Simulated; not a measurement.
# The vacancy V_Zn in ZnO (P6_3mc) at charge 0, part 2 of 2

How does the lattice of ZnO (P6_3mc) respond to V_Zn at charge 0, and which states lie at the filling edge? The model is a cell of 32 host atoms with 1 Zn taken out.

Plane-wave PAW DFT, r2SCAN; relaxation and single points of a defect supercell.

So far: Starting point; Relaxing the atoms, r2SCAN.

## 3. Single point

Level of this step: plane-wave PAW DFT, r2SCAN; single point of a neutral defect supercell on the structure relaxed with r2SCAN; PAW set soft_1.

The relaxed structure is kept and the sampling changed to a 2×2×2 shifted mesh. This run also reports how far each state near the gap is spread, and the spin density at the nuclei.

The sampling is now a 2×2×2 shifted mesh.

Input file q0_M2.point/input.yaml:

```yaml
crystal:
  checkpoint: "../q0_M2.relax.run"
  host: checkpoint
basis:
  ecutwfc: 500
  xc_grid: 2
hamiltonian:
  xc: r2scan
  pseudopotentials: { kind: paw, paw: { folder: soft_1 } }
kpoints:
  mp_grid: { grid: [2, 2, 2], shift: [0.5, 0.5, 0.5] }
magnetization:
  spin_polarized: true
  initial_magnetization: 2
  spin_locking: { lock_magnetization: hard }
scf:
  occupations: { method: fermi_dirac, width: 0.01 }
  max_iter: 60
output:
  forces: true
  eigenvalues: true
  charged_corrections:
    epsilon: [5.3, 5.3, 5.34]
    static_epsilon: [10.07, 10.07, 10.93]
    defect_position: [0.666667, 0.333333, 0.500209]
  eigenstates: { localisation: true }
  populations: true
  efg: {}
  band_densities: [{ bands: [v1, v1] }, { bands: [c1, c1] }]
  write_density: true
  write_potential: true
  volumetric_format: npy
  elf: true
checkpoint:
  read: "../q0_M2.relax.run"
  write: "../q0_M2.point.run"
  compress: false
  write_wavefunctions: false
  write_every: 100000
```

Launch:

```console
> dft run input.yaml --threads 4 --pin off --max-ram 7536MiB --backend cpu --events-out ev --progress --plain --runs-dir out
```

Numbers of over 12 decimals in the logs are rounded to 6 here.

The log of the run:

```text
[...]
crystal.checkpoint: the structure is that of <dir>, a `relax` run, at its step 7: its result, under r2scan at a charge of 0 e; 31 atoms read, 0 with a starting moment; crystal.structure_sha256 for this input is
[...]
Crystal: 31 atoms, lattice volume = 377.888 Å³
Basis set: ecut = 500 eV, 9573 PW (Γ), exchange–correlation on 96×96×160 points (8 copies of the dense FFT grid, shifted against one another)
Bands: 170, of which v1, the nominal top of the filled ones, is band 138 counted from 1 (137 counted from 0)
Symmetry: 1 space group operations
[...]
k-points: 4 of 8 (time reversal used)
[...]
Stability of the state it starts from, as read at its close in the collinear treatment: not read, because the mixer in use, unlike msr1, does not test its closes by its own steps (another_mixer); its run was given moments
Starting moments: Σ|m| = 2 μB on 31 of 31 sites; this step starts from the density that it was given
[...]
SCF iter  18: F=-58987.211588 eV  HF=-58987.211588 eV  |F-HF|=5.53e-10  |Δ(HF+E_count)|=   2.94e-9  Δρ=1.15e-6 (↑8.65e-7 ↓1.15e-6)  dr2=1.26e-8  dr2_τ=1.77e-10  dr2_m=6.62e-10  M=2.000 μB ∫|m|=2.381 μB  ethr=2.00e-11  ⟨swp⟩=6.6  Hψ=6981  notcnv=0
SCF 1 converged in 18 iterations: F = -58987.211588 eV  dr2 = 1.26e-8
[...]
this state was not tested for a lower state beside it, because the mixer in use, unlike msr1, does not test its closes by its own steps (another_mixer; see scf.mixing.algorithm and scf.lower_state_search)
SCF converged after 18 iterations
Magnetization: 2.0000 μB (139.0000 up, 137.0000 down)
Absolute magnetization: 2.3902 μB (∫|ρ↑−ρ↓|, with the PAW one-centre terms)
[...]
Per-site moments (μB) at R_I (Å): [(0.023080, 0.796417), (0.00577959, 0.810498), (0.368225, 0.790897), [... 28 left out ...]
Free energy (F): -58987.211588 eV
[...]
Internal energy: -58987.210898 eV  (E = F + TS)
E sigma→0 (E₀):  -58987.211243 eV
Entropy (-TS):   -0.000690 eV (-0.022 meV/atom)
Fermi energy:    6.115320 (↑ 7.439870, ↓ 6.114897) eV
[...]
--- Forces (eV/Å), atoms counted from 1 ---
  atom   1  Zn    -0.02895496    -0.00601762     0.00387362
  atom   2  Zn     0.03184013    -0.04886841     0.01841432
  atom   3  O      0.08731679    -0.01354410    -0.03577142
  [... 1 atom left out ...]
  atom   5  Zn     0.00411728     0.07805357     0.05485007
  [... 11 atoms left out ...]
  atom  17  Zn    -0.03913484    -0.00135657     0.10550000
  [... 1 atom left out ...]
  atom  19  O     -0.00390868    -0.04793407    -0.06413068
  [... 1 atom left out ...]
  atom  21  Zn    -0.12204647     0.05331079     0.04028655
  [... 1 atom left out ...]
  atom  23  O     -0.00895047    -0.04782447     0.10129208
  atom  24  Zn    -0.04493734     0.04799959     0.02129149
  [... 1 atom left out ...]
  atom  26  O      0.08033461     0.04477635    -0.01618331
  [... 1 atom left out ...]
  atom  28  Zn    -0.07807654    -0.03425509    -0.00421654
  [... 3 atoms left out ...]
  max |Σ_I F_I| component: 8.74e-3 eV/Å
--- PAW observables at the nuclei: V_zz in 10²¹ V/m², potentials from the cell's mean, atoms counted from 1 ---
  atom   1  Zn V_zz =    -1.447842   η = 0.3251   by run symmetry: allowed
            electrostatic potential = -3944.785463 V   contact ρ = 169866.107994 e/Å³   contact ρ_s (e/Å³): all electrons -0.533198, valence -0.497326
  [... 2 lines on atoms farther from the defect left out ...]
  atom   3  O  V_zz =    +4.369474   η = 0.6341   by run symmetry: allowed
[...]
atom   5  Zn V_zz =    +3.552876   η = 0.6708   by run symmetry: allowed
[...]
atom  17  Zn V_zz =    +0.770042   η = 0.5597   by run symmetry: allowed
[...]
atom  19  O  V_zz =    +5.709174   η = 0.4357   by run symmetry: allowed
[...]
atom  21  Zn V_zz =    +3.375933   η = 0.3651   by run symmetry: allowed
[...]
atom  23  O  V_zz =    +1.294732   η = 0.0335   by run symmetry: allowed
[...]
atom  24  Zn V_zz =    -1.361398   η = 0.4164   by run symmetry: allowed
[...]
atom  26  O  V_zz =    +4.468694   η = 0.5240   by run symmetry: allowed
[...]
atom  28  Zn V_zz =    +3.109731   η = 0.7458   by run symmetry: allowed
[...]
--- Band table (eV; the first three rows and the last of 8) ---
[...]
[... further k-points left out ...]
--- Löwdin populations: 31 sites ---
  site symbol       q [e]    m [muB]
     0     Zn     10.4972     0.0090
     1     Zn     10.5140     0.0022
     2      O      7.0937     0.4286
  [... 1 atom left out ...]
     4     Zn     10.4962     0.0091
  [... 11 atoms left out ...]
    16     Zn     10.4963     0.0088
  [... 1 atom left out ...]
    18      O      7.0665     0.4738
  [... 1 atom left out ...]
    20     Zn     10.4939     0.0102
  [... 1 atom left out ...]
    22      O      7.1655     0.2832
    23     Zn     10.4973     0.0090
  [... 1 atom left out ...]
    25      O      7.0909     0.4274
  [... 1 atom left out ...]
    27     Zn     10.4949     0.0096
  [... 3 atoms left out ...]
  spilling = 0.008931 (of n_electrons = 276.000000)
--- Band densities, each state counted as filled ---
  window                                       electrons  max residual (eV)  cut levels
  bands: [v1, v1]                    1.000000 + 1.000000             2.0e-4           0
  bands: [c1, c1]                    1.000000 + 1.000000             2.2e-4           0
```

Wall time 66 s (4 threads of AMD EPYC 7B13 (Zen 3), shared host); peak memory 2.2 GiB; 4.2 min of CPU time.

The column dr2 measures how far the density is from self-consistency, as an energy; F and HF (Harris–Foulkes) agree once it is small.

Under r2SCAN at a 2×2×2 shifted mesh the largest force component on this structure is 0.13 eV/Å, so it isn't at rest in these settings.

From eigenstates.tsv, first k-point; energies on the run's zero. The participation number counts the atoms that a state is spread over, of 31; bands count from 0.

```csv
spin,band,energy (eV),occupation,participation,largest share on,share
down,131,5.459,1.00,23.6,O27,0.09
down,132,5.527,1.00,24.7,O4,0.07
down,133,5.568,1.00,22.6,O3,0.08
down,134,5.744,1.00,17.1,O23,0.14
down,135,5.777,1.00,21.1,O23,0.09
down,136,5.879,1.00,11.2,O3,0.21
down,137,6.163,0.01,6.6,O23,0.32
down,138,6.346,0.00,4.4,O19,0.40
down,139,9.944,0.00,29.6,O20,0.04
down,140,10.879,0.00,29.4,O11,0.05
down,141,11.347,0.00,25.8,Zn25,0.06
up,133,5.354,1.00,25.5,O27,0.07
up,134,5.425,1.00,23.0,O22,0.08
up,135,5.431,1.00,17.0,O23,0.13
up,136,5.452,1.00,24.4,O4,0.07
up,137,5.734,1.00,24.0,O30,0.08
up,138,5.754,1.00,24.5,O16,0.07
up,139,9.871,0.00,29.8,O20,0.04
up,140,10.802,0.00,29.6,O11,0.05
up,141,11.287,0.00,26.3,O27,0.05
up,142,11.404,0.00,22.6,Zn10,0.07
up,143,11.861,0.00,26.8,Zn21,0.05
```

Under r2SCAN at the first k-point of a 2×2×2 shifted mesh, the highest filled state is spin down, spread over 11 of 31 atoms, and the lowest empty one, 0.28 eV above it, is spin down, spread over 7 of 31 atoms.

Valence electrons by atom (Löwdin), nearest atoms first, with the excess over far atoms of the same element, which can also hold differences between inequivalent host sites (the log counts sites from 0):

```csv
atom,distance from the centre (Å),electrons,excess
O26,2.09,7.091,-0.215
O23,2.12,7.165,-0.140
O19,2.14,7.067,-0.239
O3,2.14,7.094,-0.212
Zn5,3.15,10.496,-0.019
Zn24,3.16,10.497,-0.018
Zn1,3.18,10.497,-0.018
Zn21,3.18,10.494,-0.021
```

The largest moments in the atoms' spheres: O19 0.41, O3 0.37, O26 0.37, O23 0.24, O20 0.05, Zn6 0.05 μB.

Contact couplings A = (2/3) μ0 ge μB gN μN ρs / (2S h), for each element's most abundant magnetic isotope:

```csv
atom,isotope,distance from the centre (Å),contact spin density (e/Å³),A (MHz)
Zn6,67Zn,3.23,-1.08,-22.5
Zn29,67Zn,3.23,-1.07,-22.3
Zn14,67Zn,3.23,-1.02,-21.2
O19,17O,2.14,0.438,-19.7
O3,17O,2.14,0.393,-17.7
O26,17O,2.09,0.384,-17.3
O23,17O,2.12,0.333,-15.0
Zn17,67Zn,3.21,-0.551,-11.4
Zn24,67Zn,3.16,-0.544,-11.3
Zn1,67Zn,3.18,-0.533,-11.1
```

Spin density in the ac plane at fractional y = 0.333, through the centre, with atoms of Zn and O within 0.45 Å of it.

Values in e/Å³, 13 rows by 16 columns, each cell a mean:
```
0.00 0.00 0.01 0.01 0.00 0.00 0.00 0.00 0.00 0.00 0.01 0.00 0.00 0.00 0.00 0.00
0.00 0.00 0.00 0.00 0.00 0.00 0.00 0.00 0.00 0.00 0.00 0.00 0.00 0.00 0.00 0.00
0.00 0.00 0.00 0.00 0.00 0.00 0.00 0.00 0.00 0.01 0.05 0.05 0.01 0.00 0.00 0.00
0.00 0.00 0.01 0.01 0.00 0.00 0.00 0.00 0.00 0.03 0.34 0.32 0.03 0.00 0.00 0.00
0.00 0.00 0.00 0.00 0.00 0.00 0.00 0.00 0.00 0.04 0.22 0.20 0.03 0.00 0.00 0.00
0.00 0.00 0.01 0.01 0.00 0.00 0.00 0.00 0.00 0.00 0.00 0.00 0.00 0.00 0.00 0.00
0.00 0.01 0.11 0.09 0.01 0.00 0.00 0.01 0.00 0.00 0.00 0.00 0.00 0.01 0.01 0.00
0.00 0.00 0.00 0.00 0.00 0.00 0.01 0.01 0.00 0.00 0.00 0.00 0.00 0.01 0.01 0.00
0.00 0.00 0.00 0.00 0.00 0.00 0.00 0.00 0.00 0.00 0.00 0.00 0.00 0.00 0.00 0.00
0.00 0.00 0.01 0.01 0.00 0.00 0.00 0.00 0.00 0.00 0.01 0.01 0.00 0.00 0.00 0.00
0.00 0.01 0.03 0.03 0.01 0.00 0.00 0.00 0.00 0.02 0.06 0.06 0.02 0.00 0.00 0.00
0.00 0.00 0.00 0.00 0.00 0.00 0.00 0.00 0.00 0.00 0.00 0.00 0.00 0.00 0.00 0.00
0.00 0.00 0.01 0.01 0.00 0.00 0.00 0.00 0.00 0.00 0.01 0.01 0.00 0.00 0.00 0.00
```
Columns run along a (6.5 Å), rows up along c (10.4 Å). Atoms in or near the plane, at fractional coordinates: Zn at (0.17, 0.00), O at (0.17, 0.19), Zn at (0.17, 0.50), O at (0.17, 0.69), Zn at (0.67, 0.00), O at (0.67, 0.19), O at (0.67, 0.70).

Electrostatic potential energy in the ac plane at fractional y = 0.333, through the centre, with atoms of Zn and O within 0.45 Å of it. With pseudopotentials it is smooth inside the atoms' cores, unlike the true potential.

Values in eV, 13 rows by 16 columns, each cell a mean:
```
  4 -19 -35 -33 -12   6  10   9   3 -19 -35 -33 -12   6  10   9
 10   9   7   8   9  10  10  10  10   9   7   8   9  10  10  10
  8  10  10  10  10   8   5   5   8   9   8   8  10   8   5   5
  7  -6 -26 -25  -4   7   3   3   7  -8 -31 -30  -6   7   2   3
 10   0 -18 -16   1  10  10  10  11   5  -8  -7   6  11  10  10
  7  -8 -23 -21  -5   8  11  12  13  14  13  13  13  13  12  11
  1 -31 -46 -45 -26   4  11  13  13  14  14  14  14  13  12  10
  9   2  -7  -6   3   9  11  12  13  13  13  13  13  13  12  11
  9  10  10  10  10   9   9   9  10  11  12  12  11  10   9   9
  7   6  -3  -2   7   7   2   2   7   6  -3  -2   6   7   2   2
  9 -11 -34 -32  -7   9   8   8   8 -11 -34 -33  -7   8   7   8
 10   5  -5  -3   7  10  10  10   9   5  -4  -3   7  10  10  10
  2 -27 -42 -41 -19   5  10   9   1 -26 -42 -41 -18   5  10   9
```
Columns run along a (6.5 Å; values clipped at the 3rd and 97th percentile), rows up along c (10.4 Å). Atoms in or near the plane, at fractional coordinates: Zn at (0.17, 0.00), O at (0.17, 0.19), Zn at (0.17, 0.50), O at (0.17, 0.69), Zn at (0.67, 0.00), O at (0.67, 0.19), O at (0.67, 0.70).

ELF in the ac plane at fractional y = 0.333, through the centre, with atoms of Zn and O within 0.45 Å of it. It is the smooth field of the valence electrons, not physical close to the nuclei.

Values, 13 rows by 16 columns, each cell a mean:
```
0.19 0.09 0.06 0.06 0.11 0.26 0.55 0.50 0.20 0.09 0.05 0.06 0.11 0.26 0.56 0.52
0.16 0.07 0.09 0.08 0.08 0.20 0.33 0.30 0.15 0.08 0.09 0.08 0.08 0.19 0.32 0.31
0.10 0.23 0.36 0.35 0.22 0.10 0.12 0.12 0.13 0.32 0.45 0.45 0.30 0.12 0.13 0.13
0.31 0.75 0.65 0.67 0.72 0.29 0.13 0.13 0.34 0.75 0.61 0.63 0.75 0.31 0.13 0.12
0.36 0.68 0.68 0.68 0.66 0.32 0.08 0.08 0.33 0.68 0.75 0.75 0.68 0.30 0.07 0.08
0.11 0.14 0.11 0.12 0.14 0.10 0.06 0.04 0.04 0.12 0.22 0.21 0.11 0.04 0.04 0.06
0.14 0.07 0.01 0.01 0.08 0.16 0.33 0.33 0.15 0.03 0.01 0.01 0.03 0.17 0.35 0.32
0.23 0.11 0.12 0.11 0.12 0.28 0.47 0.41 0.19 0.04 0.01 0.01 0.05 0.23 0.44 0.47
0.09 0.07 0.08 0.08 0.07 0.10 0.14 0.13 0.08 0.06 0.09 0.09 0.06 0.08 0.14 0.14
0.18 0.53 0.66 0.66 0.48 0.17 0.14 0.14 0.19 0.52 0.67 0.67 0.49 0.17 0.14 0.14
0.44 0.78 0.59 0.62 0.77 0.39 0.10 0.11 0.44 0.77 0.59 0.62 0.77 0.38 0.10 0.10
0.20 0.39 0.47 0.47 0.38 0.17 0.05 0.05 0.19 0.39 0.47 0.48 0.38 0.17 0.04 0.05
0.12 0.08 0.02 0.03 0.10 0.12 0.18 0.16 0.12 0.08 0.02 0.03 0.10 0.12 0.18 0.17
```
Columns run along a (6.5 Å), rows up along c (10.4 Å). Atoms in or near the plane, at fractional coordinates: Zn at (0.17, 0.00), O at (0.17, 0.19), Zn at (0.17, 0.50), O at (0.17, 0.69), Zn at (0.67, 0.00), O at (0.67, 0.19), O at (0.67, 0.70).

From the caveats of place-levels on the r2SCAN run of this state at a 2×2×2 shifted mesh, each cut to its opening words:

- charge 0 (2 μB): its alignment with the host at atomic sites is doubtful: the mean over the far sites moves by -0.1331 eV from their farther parts to their nearer, more than [...]
- charge 0 (2 μB): 4 of its atoms bear a moment where their sites in the host bear none, a quarter or more of an element's: the host was run without spin, so run it with spin
- charge 0 (2 μB): its displacements don't fall off away from the defect: farther atoms stand 0.014 Å off the host's places
- charge 0 (2 μB): flagged: stability check not made

## 4. Summary of results

* charge: 0
* total moment: 2.00 μB, locked in the input
* energy gained in the first finished relaxation of this state as set up: 0.71 eV, from the randomly displaced start
* largest displacement from the ideal sites: 0.18 Å
* atoms nearest to the centre: O 2.09, O 2.12, O 2.14, O 2.14, Zn 3.15, Zn 3.16, Zn 3.18, Zn 3.18, Zn 3.19, Zn 3.21 Å
* highest filled state at the first k-point: spin down, spread over 11 of 31 atoms
* lowest empty state at the first k-point: 0.28 eV above it, spin down, spread over 7 of 31 atoms
* largest moment in an atom's sphere: 0.41 μB on O19; 2 others come within a tenth of that
* largest contact hyperfine coupling: -23 MHz (67Zn, Zn6)

In words: At charge 0 the cell relaxes by 0.71 eV from its start (a figure that depends in part on that start) in its first finished relaxation; after the last one (r2SCAN) atoms stand up to 0.18 Å from the ideal sites; at the first k-point the highest filled state is spread over 11 of 31 atoms and the lowest empty one lies 0.28 eV above it. place-levels (r2SCAN) holds charge 0 at 2 μB (lowest) and 0 μB (0.21 eV over the lowest), and puts (+1/0) at -0.09 eV (with band filling) and (0/−1) at 0.24 eV above the valence top, with a gap of 1.23 eV. The energy fell by 0.715 eV from the randomly displaced start; against the sites as typed, O3 ends farthest off, by 0.18 Å, once the mean shift is taken out. What this leaves open: the images are only 6.5 Å apart; r2SCAN makes the gap too small and tends to spread out bound carriers; force components of up to 0.13 eV/Å remain in a run at the final settings.

[Logs are printed without paths, hosts, clocks, repeated set-up lines and the standing remarks that a program may print on its own settings, such as how far it seeks lower states.]

[Hosts, paths, dates, database ids (printed as entryN), source tags and the programs' standing remarks are cut or masked in the printed files.]

[A defect's name tells the site on which it was built; relaxed atoms can leave that site.]

[For some hosts the program warned that the k-mesh of the response run may be too coarse for force constants and the static dielectric constant; such warnings are not shown here.]
